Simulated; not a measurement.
## Levels of theory for the phonons of MgV2O6 (C2/m)

Aim: how much do the phonons of MgV2O6 (C2/m) hang on the functional and the potentials, and what does each cost?

Method: DFT PBEsol, scalar-relativistic, plane waves, PAW, in the first sound run; inputs show where later runs differ.

### 1. The starting structure

It takes space group C2/m (No. 12, monoclinic). Conventional cell: a = 9.279 Å, b = 3.502 Å, c = 6.731 Å, α = 90.00°, β = 111.77°, γ = 90.00°. Nearest to Mg lie 6 O at 2.02 to 2.20 Å. V has 5 O at 1.67 to 2.11 Å nearest. Nearest to O lie 1 V at 1.67 Å and 1 Mg at 2.02 Å. Nearest to O lie 3 V at 1.85 to 2.11 Å. Nearest to O lie 1 V at 1.67 Å and 2 Mg at 2.20 Å. Farther neighbours and most contacts between anions are not listed.

### 2. Relaxation

The cell and atoms are relaxed, since residual forces and stress would shift the frequencies.

input.yaml reads:

```yaml
crystal:
  lattice:
    - [4.6395, -1.751, 0.0]
    - [4.6395, 1.751, 0.0]
    - [-2.4964042557, 0.0, 6.2509460718]
  atoms:
    - { symbol: Mg, position: [0.0, 0.0, 0.0] }
    - { symbol: V, position: [0.80514, 0.80514, 0.3436] }
    - { symbol: V, position: [0.19486, 0.19486, 0.6564] }
    - { symbol: O, position: [0.9607, 0.9607, 0.2764] }
    - { symbol: O, position: [0.0393, 0.0393, 0.7236] }
    - { symbol: O, position: [0.693, 0.693, 0.5652] }
    - { symbol: O, position: [0.307, 0.307, 0.4348] }
    - { symbol: O, position: [0.6517, 0.6517, 0.1133] }
    - { symbol: O, position: [0.3483, 0.3483, 0.8867] }
kpoints:
  mp_grid: { grid: [6, 6, 4] }
hamiltonian:
  xc: pbesol
scf:
  occupations: { method: gaussian, width: 0.02 }
output:
  forces: true
  stress: true
  eigenvalues: true
relax:
  adjacent_minimum: "off"
  f_tol: 0.005
  max_steps: 80
  cell: { stress_tol: 0.05 }
```

Command:

```bash
> dft run input.yaml --threads 16 --pin off --max-ram 61440MiB --backend cuda --events-out ev --progress --plain --runs-dir out
```

Numbers of over 12 decimals in the logs are rounded to 6 here.

The program printed:

```text
Engine: dft, aarch64-unknown-linux-gnu
Pseudopotentials: kind: paw
Pseudopotential: Mg, paw, valence charge 10, recommended cutoff 420 eV (normal), Mg.paw
Pseudopotential: V, paw, valence charge 13, recommended cutoff 420 eV (normal), V.paw
Pseudopotential: O, paw, valence charge 6, recommended cutoff 420 eV (normal), O.paw
Functional definition: PBEsol
  exchange = pbesol_x
  correlation = pbesol_c
device memory: the entry about to start is reckoned to put 3.8 GiB on a device that reports 182.5 GiB free
GPU FFT provider: cuFFT
GPU libraries: cuBLAS 13.8.1, cuFFT 12.4.0, cuSOLVER 12.3.2
GPU matrix products: emulated (plane waves: as basis.precision tells), large ones in fixed point in workspaces of 1.00 GiB
Crystal: 9 atoms, lattice volume = 101.562 Å³
Basis set: ecut = 420 eV, 1995 PW (Γ), exchange–correlation on 72×72×90 points (8 copies of the dense FFT grid, shifted against one another)
Bands: 45, of which v1, the nominal top of the filled ones, is band 36 counted from 1 (35 counted from 0)
Symmetry: 4 space group operations
Space group: C2/m (ITA 12), of the structure as read, at distance tolerance 4.7e-5 Å
k-points: 47 of 144
Non-local potential: Mg, projectors of the file, l = 0: 3, l = 1: 2, l = 2: 1
Non-local potential: V, projectors of the file, l = 0: 3, l = 1: 2, l = 2: 3, l = 3: 1
Non-local potential: O, projectors of the file, l = 0: 2, l = 1: 2, l = 2: 1
PAW form: soft (Blöchl's): semilocal exchange-correlation on the pseudo side does not see the compensation charge
PAW frozen core: Mg, regenerated for the run's functional, and the local potential with it (the file was generated under x = pbe(κ = 0.804, μ = 0.219515), c = pbe(β = 0.066725))
PAW frozen core: V, regenerated for the run's functional, and the local potential with it (the file was generated under x = pbe(κ = 0.804, μ = 0.219515), c = pbe(β = 0.066725))
PAW frozen core: O, regenerated for the run's functional, and the local potential with it (the file was generated under x = pbe(κ = 0.804, μ = 0.219515), c = pbe(β = 0.066725))
PAW one-centre angular grid: Mg, 110 points (default); XC on 64 Gauss nodes
PAW one-centre angular grid: V, 590 points (default); XC on 64 Gauss nodes
PAW one-centre angular grid: O, 110 points (default); XC on 64 Gauss nodes
Initial density: superposition of atomic densities (neutral atoms: chi_scale 0, normalization atom), corrected by the library's trained network
Initial wavefunctions: pseudopotential atomic-orbital guess
GPU buffer pool allocated for 58320 grid points (all kernels)
GPU transforms: local potential and band sums: pruned to the plane-wave sphere, on 36×36×45
Functional: x = pbesol(κ = 0.804, μ = 0.123457), c = pbesol(β = 0.046)
SCF iter   1: F=—  HF=-11054.822613 eV  |F-HF|=—  |Δ(HF+E_count)|=         —  Δρ=1.76e-2  dr2=2.69e-1  ethr=1.77e-3  ⟨swp⟩=6.2  Hψ=7656  notcnv=0
preconditioner: auto → Resta (q_TF=auto, 2.576 Å⁻¹)  ε∞=7.7  [insulator: Δε(μ)=2.516 eV  Ē_g=9.890 eV  σ=0.020 eV  W_gap=1.00  n_scr=24 (ndim 8)  ℏωp=25.5 eV  f_vac=0.067  D(μ)=0.00/eV (n_scr^D=0)  ε∞_Penn≈7.7]
SCF iter   2: F=—  HF=-11054.799939 eV  |F-HF|=—  |Δ(HF+E_count)|=   2.27e-2  Δρ=1.45e-2  dr2=2.37e-1  ethr=3.73e-4  ⟨swp⟩=2.0  Hψ=3605  notcnv=0  defer=141
SCF iter   3: F=—  HF=-11054.772692 eV  |F-HF|=—  |Δ(HF+E_count)|=   2.72e-2  Δρ=3.48e-3  dr2=1.05e-2  ethr=3.30e-4  ⟨swp⟩=2.0  Hψ=3093  notcnv=0  defer=141
SCF iter   4: F=—  HF=-11054.771001 eV  |F-HF|=—  |Δ(HF+E_count)|=   1.69e-3  Δρ=9.56e-4  dr2=6.96e-4  ethr=1.46e-5  ⟨swp⟩=2.0  Hψ=3265  notcnv=0  defer=141
SCF iter   5: F=—  HF=-11054.771377 eV  |F-HF|=—  |Δ(HF+E_count)|=   3.76e-4  Δρ=5.93e-4  dr2=3.29e-4  ethr=9.66e-7  ⟨swp⟩=2.0  Hψ=3100  notcnv=0  defer=141
SCF iter   6: F=—  HF=-11054.770662 eV  |F-HF|=—  |Δ(HF+E_count)|=   7.14e-4  Δρ=1.22e-4  dr2=1.36e-5  ethr=4.56e-7  ⟨swp⟩=2.0  Hψ=2819  notcnv=0  defer=141
SCF iter   7: F=—  HF=-11054.771239 eV  |F-HF|=—  |Δ(HF+E_count)|=   5.76e-4  Δρ=8.07e-5  dr2=6.15e-6  ethr=1.88e-8  ⟨swp⟩=2.0  Hψ=3186  notcnv=0  defer=141
SCF iter   8: F=—  HF=-11054.771239 eV  |F-HF|=—  |Δ(HF+E_count)|=   3.27e-7  Δρ=3.35e-5  dr2=1.19e-6  ethr=8.54e-9  ⟨swp⟩=2.0  Hψ=2992  notcnv=0  defer=141
SCF iter   9: F=—  HF=-11054.771239 eV  |F-HF|=—  |Δ(HF+E_count)|=   1.99e-7  Δρ=1.26e-5  dr2=2.02e-7  ethr=1.65e-9  ⟨swp⟩=2.0  Hψ=2663  notcnv=0  defer=141
SCF iter  10: F=-11054.771239 eV  HF=-11054.771239 eV  |F-HF|=8.79e-10  |Δ(HF+E_count)|=   8.39e-8  Δρ=2.12e-6  dr2=8.36e-9  ethr=1.39e-10  ⟨swp⟩=8.0  Hψ=7804  notcnv=0
SCF 1 converged in 10 iterations: F = -11054.771239 eV  dr2 = 8.36e-9
  greatest PAW one-centre occupation: 1.000 electrons in one spin orbital (limit 2), on the Mg atom at site 0 (counted from 0), in its partial waves of l = 0
relax step   1: F+E_penalty+E_count = -11054.77123925 eV  Δ(F+E_penalty+E_count) = +0.000e0 eV  max|allowed force component| = 1.252e-1 eV/Å  Δτ_max = 0.0000 Å  P = -2.296 GPa  Ω = 101.562 Å³  (10 SCF iters, dr2 threshold 1.00e-7 eV, accepted)
device memory: the entry about to start is reckoned to put 3.7 GiB (of the 3.8 GiB reckoned in all, the device holds 0.1 GiB already) on a device that reports 182.4 GiB free
GPU FFT provider: cuFFT
GPU libraries: cuBLAS 13.8.1, cuFFT 12.4.0, cuSOLVER 12.3.2
GPU matrix products: emulated (plane waves: as basis.precision tells), large ones in fixed point in workspaces of 1.00 GiB
Crystal: 9 atoms, lattice volume = 100.722 Å³
Basis set: ecut = 420 eV, 1977 PW (Γ), exchange–correlation on 72×72×90 points (8 copies of the dense FFT grid, shifted against one another)
Initial density: handed on by an earlier stage of this run
Initial wavefunctions: those handed on with the density
GPU buffer pool allocated for 58320 grid points (all kernels)
GPU transforms: local potential and band sums: pruned to the plane-wave sphere, on 36×36×45
iter 1 solved again at ethr=3.35e-6 eV; its pass at ethr=3.10e-3 eV (dr2=2.41e-3 eV) is discarded
SCF iter   1: F=—  HF=-11054.787691 eV  |F-HF|=—  |Δ(HF+E_count)|=         —  Δρ=1.70e-3  dr2=2.09e-3  ethr=3.35e-6  ⟨swp⟩=2.0  Hψ=9740  notcnv=0
preconditioner: auto → Resta (q_TF=auto, 2.580 Å⁻¹)  ε∞=7.5  [insulator: Δε(μ)=2.684 eV  Ē_g=10.019 eV  σ=0.020 eV  W_gap=1.00  n_scr=24 (ndim 8)  ℏωp=25.6 eV  f_vac=0.058  D(μ)=0.00/eV (n_scr^D=0)  ε∞_Penn≈7.5]
SCF iter   2: F=—  HF=-11054.787752 eV  |F-HF|=—  |Δ(HF+E_count)|=   6.06e-5  Δρ=1.26e-3  dr2=1.68e-3  ethr=2.90e-6  ⟨swp⟩=2.0  Hψ=3666  notcnv=0
SCF iter   3: F=—  HF=-11054.787811 eV  |F-HF|=—  |Δ(HF+E_count)|=   5.86e-5  Δρ=5.63e-4  dr2=2.83e-4  ethr=2.33e-6  ⟨swp⟩=2.0  Hψ=3300  notcnv=0
[...]
relax step   6: F+E_penalty+E_count = -11054.79745726 eV  Δ(F+E_penalty+E_count) = -7.561e-4 eV  max|allowed force component| = 1.124e-2 eV/Å  Δτ_max = 0.0054 Å  P = -0.003 GPa  Ω = 99.771 Å³  energy of the carried Pulay correction = +8.482e-3 eV  (6 SCF iters, dr2 threshold 5.15e-7 eV, accepted)
relax step   7: F+E_penalty+E_count = -11054.79829640 eV  Δ(F+E_penalty+E_count) = -8.391e-4 eV  max|allowed force component| = 1.512e-2 eV/Å  Δτ_max = 0.0064 Å  P = -0.013 GPa  Ω = 99.618 Å³  energy of the carried Pulay correction = +9.214e-3 eV  (8 SCF iters, dr2 threshold 2.51e-8 eV, accepted)
relax step   8: F+E_penalty+E_count = -11054.79854584 eV  Δ(F+E_penalty+E_count) = -2.494e-4 eV  max|allowed force component| = 8.436e-3 eV/Å  Δτ_max = 0.0020 Å  P = -0.006 GPa  Ω = 99.568 Å³  energy of the carried Pulay correction = +9.453e-3 eV  (7 SCF iters, dr2 threshold 1.43e-8 eV, accepted)
relax step   9: F+E_penalty+E_count = -11054.79855756 eV  Δ(F+E_penalty+E_count) = -1.172e-5 eV  max|allowed force component| = 7.718e-4 eV/Å  Δτ_max = 0.0004 Å  P = +0.005 GPa  Ω = 99.567 Å³  energy of the carried Pulay correction = +9.457e-3 eV  (6 SCF iters, dr2 threshold 6.29e-9 eV, accepted)
relax step  10: F+E_penalty+E_count = -11054.79065081 eV  Δ(F+E_penalty+E_count) = +7.907e-3 eV  max|allowed force component| = 8.622e-4 eV/Å  Δτ_max = 0.0000 Å  P = -0.145 GPa  Ω = 99.567 Å³  stress off target by 2.03e-1 GPa  SCF on the basis re-selected at this cell (its energy is not comparable with the rows above)  (7 SCF iters)
relax step  11: F+E_penalty+E_count = -11054.79215150 eV  Δ(F+E_penalty+E_count) = -1.501e-3 eV  max|allowed force component| = 3.390e-3 eV/Å  Δτ_max = 0.0074 Å  P = -0.028 GPa  Ω = 99.301 Å³  energy of the carried Pulay correction = +1.284e-3 eV  (7 SCF iters, dr2 threshold 1.03e-7 eV, accepted)
relax step  12: F+E_penalty+E_count = -11054.79251894 eV  Δ(F+E_penalty+E_count) = -3.674e-4 eV  max|allowed force component| = 2.583e-3 eV/Å  Δτ_max = 0.0016 Å  P = -0.008 GPa  Ω = 99.227 Å³  energy of the carried Pulay correction = +1.638e-3 eV  (7 SCF iters, dr2 threshold 8.78e-9 eV, accepted)
device memory: the entry about to start is reckoned to put 3.8 GiB on a device that reports 182.5 GiB free
GPU FFT provider: cuFFT
GPU libraries: cuBLAS 13.8.1, cuFFT 12.4.0, cuSOLVER 12.3.2
GPU matrix products: emulated (plane waves: as basis.precision tells), large ones in fixed point in workspaces of 1.00 GiB
GPU buffer pool allocated for 58320 grid points (all kernels)
GPU transforms: local potential and band sums: pruned to the plane-wave sphere, on 36×36×45
iter 1 solved again at ethr=7.68e-8 eV; its pass at ethr=3.10e-3 eV (dr2=5.53e-5 eV) is discarded
SCF iter   1: F=—  HF=-11054.790492 eV  |F-HF|=—  |Δ(HF+E_count)|=         —  Δρ=4.10e-5  dr2=2.45e-7  ethr=7.68e-8  ⟨swp⟩=3.6  Hψ=13362  notcnv=0
preconditioner: auto → Resta (q_TF=auto, 2.586 Å⁻¹)  ε∞=7.6  [insulator: Δε(μ)=2.652 eV  Ē_g=10.041 eV  σ=0.020 eV  W_gap=1.00  n_scr=24 (ndim 8)  ℏωp=25.8 eV  f_vac=0.057  D(μ)=0.00/eV (n_scr^D=0)  ε∞_Penn≈7.6]
SCF iter   2: F=—  HF=-11054.791000 eV  |F-HF|=—  |Δ(HF+E_count)|=   5.08e-4  Δρ=2.19e-5  dr2=1.61e-7  ethr=3.40e-10  ⟨swp⟩=2.1  Hψ=3634  notcnv=0
SCF iter   3: F=—  HF=-11054.791000 eV  |F-HF|=—  |Δ(HF+E_count)|=   1.13e-7  Δρ=1.59e-5  dr2=1.83e-7  ethr=2.23e-10  ⟨swp⟩=2.5  Hψ=3405  notcnv=0
SCF iter   4: F=—  HF=-11054.791000 eV  |F-HF|=—  |Δ(HF+E_count)|=   7.25e-9  Δρ=2.79e-6  dr2=2.35e-9  ethr=2.23e-10  ⟨swp⟩=2.1  Hψ=2401  notcnv=0
SCF iter   5: F=—  HF=-11054.791000 eV  |F-HF|=—  |Δ(HF+E_count)|=   2.78e-9  Δρ=7.40e-7  dr2=6.18e-10  ethr=3.26e-12  ⟨swp⟩=2.0  Hψ=3190  notcnv=0
SCF iter   6: F=—  HF=-11054.791000 eV  |F-HF|=—  |Δ(HF+E_count)|=  1.64e-11  Δρ=2.62e-7  dr2=9.67e-11  ethr=1.00e-12  ⟨swp⟩=2.2  Hψ=2825  notcnv=0
SCF iter   7: F=-11054.791000 eV  HF=-11054.791000 eV  |F-HF|=3.64e-12  |Δ(HF+E_count)|=  6.18e-11  Δρ=1.36e-7  dr2=1.75e-11  ethr=1.00e-12  ⟨swp⟩=4.0  Hψ=6583  notcnv=0
SCF 13 converged in 7 iterations: F = -11054.791000 eV  dr2 = 1.75e-11
relax step  13: F+E_penalty+E_count = -11054.79099994 eV  Δ(F+E_penalty+E_count) = +1.519e-3 eV  max|allowed force component| = 2.594e-3 eV/Å  Δτ_max = 0.0000 Å  P = -0.023 GPa  Ω = 99.227 Å³  stress off target by 4.78e-2 GPa  SCF on the basis re-selected at this cell (its energy is not comparable with the rows above)  (7 SCF iters)
basis re-selected at this cell: Δ(F+E_penalty+E_count) = +1.519e-3 eV, ΔP = -0.015 GPa vs the last step (what re-selecting the basis moved, of the pressure what is left beyond the Pulay correction that the steps carried, after the strain that the cell walked since its last selection, with what the two solves' SCF thresholds leave and, on support functions, any second-order correction that the steps lacked; it is no m [...]
SCF converged after 7 iterations
Free energy (F): -11054.791000 eV
Harris-Foulkes:  -11054.791000 eV  (|F-HF|=3.64e-12)
Internal energy: -11054.791000 eV  (E = F + TS)
E sigma→0 (E₀):  -11054.791000 eV
Fermi energy:    7.506242 eV
--- Per-component energies (eV) ---
  E_band       = -927.053566
  E_kinetic    = 1796.804296
  E_local      = -6518.986727  (includes V_loc(G=0)·N_el)
  E_nonlocal   = 285.521744
  E_hartree    = 2530.321292
  E_xc         = -724.030741
  E_vxc        = -926.768812  (∫ρ·V_xc dr)
  E_paw        = -3360.863394  (= ΣΔE_a)
  E_vpaw       = -624.281806  (= ΣTr[D̂ρ^β])
  E_aug_tail   = 0.015122  (compensation charges beyond the density's cutoff)
  E_ewald      = -5064.142539
  E_core_change = 0.569948  (= ΣΔE_core)
  E_smearing   = -0.000000  (= −TS)
  E_closure    = 0.000000  (closes the sum)
  Σ components = -11054.791000   (vs F -11054.791000, Δ=0.00e0)
--- Forces (eV/Å), atoms counted from 1 ---
  atom   1  Mg     0.00000000     0.00000000     0.00000000
  atom   2  V     -0.00239640    -0.00000000     0.00057445
  atom   3  V      0.00239640     0.00000000    -0.00057445
  atom   4  O     -0.00010601    -0.00000000    -0.00022907
  atom   5  O      0.00010601     0.00000000     0.00022907
  atom   6  O     -0.00048097     0.00000000     0.00162558
  atom   7  O      0.00048097    -0.00000000    -0.00162558
  atom   8  O      0.00259379     0.00000000     0.00129094
  atom   9  O     -0.00259379    -0.00000000    -0.00129094
  max |Σ_I F_I| component: 1.14e-27 eV/Å
--- Stress (GPa, compression-positive) ---
       -0.003892      -0.000000      -0.016599
       -0.000000      -0.024776       0.000000
       -0.016599       0.000000      -0.041574
  P = ⅓ Tr σ = -0.0234 GPa (-0.234 kbar)
--- Band table (eV; the first three rows and the last of 47) ---
  k-point 0: bands = [... 32 lower, 5.1115, 5.3728, 5.7021, 5.7413, 9.0623, 9.0689, 9.8631, 9.8929, ... 5 higher]
  k-point 1: bands = [... 32 lower, 5.2787, 5.3358, 5.5404, 5.8292, 8.9167, 9.2307, 9.7467, 9.9413, ... 5 higher]
  k-point 2: bands = [... 32 lower, 5.3479, 5.3526, 5.3915, 5.8304, 8.8606, 9.3032, 9.6769, 9.9601, ... 5 higher]
  k-point 46: bands = [... 32 lower, 5.1177, 5.1833, 5.5203, 5.9258, 9.0895, 9.1391, 9.4409, 9.9032, ... 5 higher]
--- Relaxed structure (11 steps of the walk, 11 accepted, 2 SCFs on fresh bases) ---
  F+E_penalty+E_count = -11054.79099994 eV   max|allowed force component| = 2.594e-3 eV/Å   (the final SCF, on the basis selected at the relaxed cell)
  cell:  # Å, volume = 99.2268 Å³
    - [4.637633, -1.730121, -0.040597]
    - [4.637633, 1.730121, -0.040597]
    - [-2.550098, 0.0, 6.205705]
  atoms:
    - { symbol: Mg, position: [0, 0, 0] }
    - { symbol: V, position: [0.809758, 0.809758, 0.347615] }
    - { symbol: V, position: [0.190242, 0.190242, 0.652385] }
    - { symbol: O, position: [0.965460, 0.965460, 0.281667] }
    - { symbol: O, position: [0.034540, 0.034540, 0.718333] }
    - { symbol: O, position: [0.691009, 0.691009, 0.562122] }
    - { symbol: O, position: [0.308991, 0.308991, 0.437878] }
    - { symbol: O, position: [0.653379, 0.653379, 0.114134] }
    - { symbol: O, position: [0.346621, 0.346621, 0.885866] }
```

Wall time 7.9 s (1 × NVIDIA GB200 with 16 threads of Arm Neoverse V2, shared host); peak memory 1.1 GiB.

Relaxation path:

| step | energy less that of the first step (eV) | largest force component (eV/Å) | pressure (GPa) | volume (Å³) |
| --- | --- | --- | --- | --- |
| 1 | 0.0000 | 0.1252 | -2.30 | 101.56 |
| 2 | -0.0166 | 0.0475 | -0.82 | 100.72 |
| 3 | -0.0233 | 0.0528 | 0.14 | 100.07 |
| 4 | -0.0240 | 0.0407 | 0.13 | 100.04 |
| 5 | -0.0255 | 0.0566 | 0.11 | 99.81 |
| 6 | -0.0262 | 0.0112 | 0.00 | 99.77 |
| 7 | -0.0271 | 0.0151 | -0.01 | 99.62 |
| 8 | -0.0273 | 0.0084 | -0.01 | 99.57 |
| 9 | -0.0273 | 0.0008 | 0.01 | 99.57 |
| 10* | -0.0194 | 0.0009 | -0.15 | 99.57 |
| 11 | -0.0209 | 0.0034 | -0.03 | 99.30 |
| 12 | -0.0213 | 0.0026 | -0.01 | 99.23 |
| 13* | -0.0198 | 0.0026 | -0.02 | 99.23 |

Relaxation steps marked * repeat the geometry before them on a plane-wave basis chosen anew for their cell, so energy and pressure can jump there.

The run keeps the 4 symmetry operations that it works with, so distortions that break them were not tested.

| cell as run | before | after | change |
| --- | --- | --- | --- |
| a (Å) | 4.959 | 4.950 | -0.2 % |
| b (Å) | 4.959 | 4.950 | -0.2 % |
| c (Å) | 6.731 | 6.709 | -0.3 % |
| α (°) | 110.30 | 111.33 | +0.9 % |
| β (°) | 110.30 | 111.33 | +0.9 % |
| γ (°) | 41.35 | 40.92 | -1.1 % |
| volume (Å³/atom) | 11.28 | 11.03 | -2.3 % |

The atoms that moved most (Å, as changes of fractional coordinates times the final cell):

| atom | dx | dy | dz | length |
| --- | --- | --- | --- | --- |
| O4 | 0.031 | 0.000 | 0.032 | 0.045 |
| O5 | -0.031 | 0.000 | -0.032 | 0.045 |
| V2 | 0.033 | 0.000 | 0.025 | 0.041 |
| V3 | -0.033 | 0.000 | -0.025 | 0.041 |
| O6 | -0.011 | 0.000 | -0.019 | 0.022 |
| O7 | 0.011 | 0.000 | 0.019 | 0.022 |
| O9 | -0.013 | 0.000 | -0.005 | 0.014 |
| O8 | 0.013 | 0.000 | 0.005 | 0.014 |

This step gave:

```
pressure           : -0.02341 GPa
gap on the k-mesh  : 2.652 eV
volume per atom    : 11.03 Å³
direct gap on mesh : 2.700 eV
```

In this step the volume went from 11.28 to 11.03 Å³/atom.

### 3. Tight relaxation

Phonons need a cell at rest on their own settings, so the relaxation is repeated with tight tolerances on forces and stress, using the mesh and the filling of the phonon run that follows.

input.yaml reads:

```yaml
crystal:
  lattice:
    - [4.637633112, -1.730121428, -0.0405973478]
    - [4.637633112, 1.730121428, -0.0405973478]
    - [-2.5500978271, 0.0, 6.2057050366]
  atoms:
    - { symbol: Mg, position: [0.0, 0.0, 0.0] }
    - { symbol: V, position: [0.8097580593, 0.8097580593, 0.3476149009] }
    - { symbol: V, position: [0.1902419407, 0.1902419407, 0.6523850991] }
    - { symbol: O, position: [0.9654604142, 0.9654604142, 0.2816666592] }
    - { symbol: O, position: [0.0345395858, 0.0345395858, 0.7183333408] }
    - { symbol: O, position: [0.6910087599, 0.6910087599, 0.5621222868] }
    - { symbol: O, position: [0.3089912401, 0.3089912401, 0.4378777132] }
    - { symbol: O, position: [0.6533787604, 0.6533787604, 0.1141343511] }
    - { symbol: O, position: [0.3466212396, 0.3466212396, 0.8858656489] }
kpoints:
  mp_grid: { grid: [8, 8, 4] }
hamiltonian:
  xc: pbesol
scf:
  occupations: { method: fixed }
output:
  forces: true
  stress: true
  eigenvalues: true
relax:
  adjacent_minimum: "off"
  f_tol: 0.001
  max_steps: 60
  cell: { stress_tol: 0.01 }
```

The program printed:

```text
[...]
GPU FFT provider: cuFFT
GPU libraries: cuBLAS 13.8.1, cuFFT 12.4.0, cuSOLVER 12.3.2
[...]
Crystal: 9 atoms, lattice volume = 99.227 Å³
Basis set: ecut = 420 eV, 1951 PW (Γ), exchange–correlation on 72×72×90 points (8 copies of the dense FFT grid, shifted against one another)
[...]
- { symbol: V, position: [0.810040, 0.810040, 0.347924] }
    - { symbol: V, position: [0.189960, 0.189960, 0.652076] }
    - { symbol: O, position: [0.965740, 0.965740, 0.281982] }
    - { symbol: O, position: [0.034260, 0.034260, 0.718018] }
    - { symbol: O, position: [0.690938, 0.690938, 0.562043] }
    - { symbol: O, position: [0.309062, 0.309062, 0.437957] }
    - { symbol: O, position: [0.653500, 0.653500, 0.114069] }
    - { symbol: O, position: [0.346500, 0.346500, 0.885931] }
[key lines of the parts left out:]
SCF converged after 6 iterations
Free energy (F): -11054.791172 eV
Fermi energy:    6.194123 eV
P = ⅓ Tr σ = 0.0014 GPa (0.014 kbar)
```

Wall time 7.4 s (1 × NVIDIA GB200 with 16 threads); peak memory 1.1 GiB.

Little changed from the start: no atom moved by 0.005 Å and no cell edge by 0.1 %.

This step gave:

* pressure: 0.001389 GPa
* gap on the k-mesh: 2.623 eV
* volume per atom: 11.01 Å³
* direct gap on mesh: 2.658 eV

The largest force component left is 0.84 meV/Å and the pressure is 0.001 GPa, within the tolerances set. The cell now holds 11.01 Å³/atom.

(Continued in part 2 of 3.)

[Logs are printed without paths, hosts, clocks, repeated set-up lines and the standing remarks that a program may print on its own settings, such as how far it seeks lower states.]

[Hosts, paths, dates, database ids (printed as entryN), source tags and the programs' standing remarks are cut or masked in the printed files.]
